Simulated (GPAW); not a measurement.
Consider InCl (Cmcm).

```xyz
4
Lattice="2.1634 -6.1076 0.0000 2.1634 6.1076 0.0000 0.0000 0.0000 4.4337" Properties=species:S:1:pos:R:3 pbc="T T T"
In    2.1634   -1.3400    1.1084
In    2.1634    1.3400    3.3253
Cl    2.1634    4.1584    3.3253
Cl    2.1634   -4.1584    1.1084
```

Absorber: atom 3, with 1 In at 2.82 Å and 4 In at 3.16 Å (distorted square pyramidal, site symmetry m2m). Method: GPAW, LDA, full core hole (charged cell), 16-atom cell with 7.9 Å between holes, 2×2×2 k points, dipole transitions, Gaussian full width 0.9 eV up to 4 eV, rising linearly to 3.5 eV at 25 eV.

Where do the maxima of the Cl K edge fall?

Main maxima up to 24 eV above the zero (height): 1.8 eV (1.79), 4.1 eV (0.79), 12.2 eV (1.17) and 16.6 eV (1.26). A K edge sees empty p states on the absorber. The total-energy difference plus the lowest empty eigenvalue puts the zero at 2825.67 eV. One term is added: -17.80 eV, since the hole is spin-paired here and a spin-polarised one costs that much less in the free atom (computed apart). The photon energy is then 2807.87 eV. The functional and the charged cell's background leave an error in such absolute values: in the free atom LDA prices this hole 9.7 eV below PBE (computed apart), and PBE is itself good to a few eV.

The Cl K spectrum (energy from the lowest empty level; intensity scaled to a mean of 1 over the first 20 eV; polarised curves are means over the symmetry-equivalent atoms):

```
E (eV)  isotropic  ε ∥ x  ε ∥ y  ε ∥ z
 -2.00       0.00   0.00   0.00   0.00
 -1.25       0.00   0.00   0.00   0.00
 -0.50       0.07   0.02   0.10   0.10
  0.25       0.77   0.63   1.00   0.68
  1.00       1.30   1.47   1.46   0.98
  1.75       1.79   1.35   1.48   2.53
  2.50       1.02   1.18   0.82   1.05
  3.25       0.76   0.99   0.72   0.56
  4.00       0.78   1.13   0.51   0.71
  4.75       0.61   0.66   0.57   0.60
  5.50       0.47   0.23   0.88   0.31
  6.25       0.42   0.17   0.85   0.24
  7.00       0.48   0.27   0.82   0.33
  7.75       0.65   0.34   1.02   0.57
  8.50       0.87   0.66   1.18   0.76
  9.25       0.96   1.06   0.95   0.87
 10.00       0.95   1.23   0.68   0.95
 10.75       0.99   1.17   0.62   1.18
 11.50       1.11   1.14   0.80   1.39
 12.25       1.17   1.21   0.96   1.34
 13.00       1.13   1.29   0.98   1.10
 13.75       1.12   1.34   0.97   1.06
 14.50       1.17   1.29   0.99   1.22
 15.25       1.22   1.21   1.04   1.39
 16.00       1.25   1.19   1.11   1.44
 16.75       1.26   1.20   1.18   1.38
 17.50       1.25   1.21   1.23   1.29
 18.25       1.22   1.22   1.22   1.22
 19.00       1.16   1.18   1.15   1.14
 19.75       1.08   1.10   1.08   1.05
 20.50       1.00   1.01   1.06   0.94
 21.25       0.96   0.93   1.10   0.84
 22.00       0.96   0.89   1.17   0.81
 22.75       0.99   0.88   1.24   0.84
 23.50       1.04   0.89   1.32   0.91
 24.25       1.09   0.92   1.38   0.97
 25.00       1.11   0.96   1.38   1.00
 25.75       1.10   1.01   1.30   0.99
 26.50       1.06   1.06   1.16   0.97
 27.25       1.03   1.10   1.02   0.96
 28.00       0.99   1.10   0.91   0.97
 28.75       0.96   1.05   0.85   0.99
 29.50       0.93   0.96   0.82   1.00
 30.25       0.90   0.89   0.81   1.00
 31.00       0.88   0.85   0.80   0.99
 31.75       0.88   0.86   0.80   0.99
```

The mesh is coarse (0.44 Å⁻¹ between points), so small maxima may be mesh ripples. The structure is a computed Materials Project entry and may be a hypothetical form.

Wall times of the underlying runs (GPAW, LDA, InCl, cutoff 430 eV), all on 4 MPI ranks of Arm Neoverse N1, shared host:

| run | atoms | k-mesh | spectrum's k-mesh | empty bands | core hole | wall time |
| --- | --- | --- | --- | --- | --- | --- |
| SCF | 4 | 6×6×6 | – | – | – | 35 s |
| core-level spectrum | 16 | 2×2×2 | 2×2×2 | 281 | FCH | 11 min |

[Banner, clock and machine lines of the logs are left out without a mark of their own.]

[Logs are printed without paths, hosts, clocks, repeated set-up lines and the standing remarks that a program may print on its own settings, such as how far it seeks lower states.]

[Hosts, paths, dates, database ids (printed as entryN), source tags and the programs' standing remarks are cut or masked in the printed files.]

[Lists of maxima count a maximum above −3 eV only where it reaches 4 % of the highest in the window and stands out from its surroundings by 2 % of it (1.5 % where it reaches 55 %); shoulders and weaker maxima are passed over, and of the rest the first, up to two pre-edge ones and the few strongest are named.]
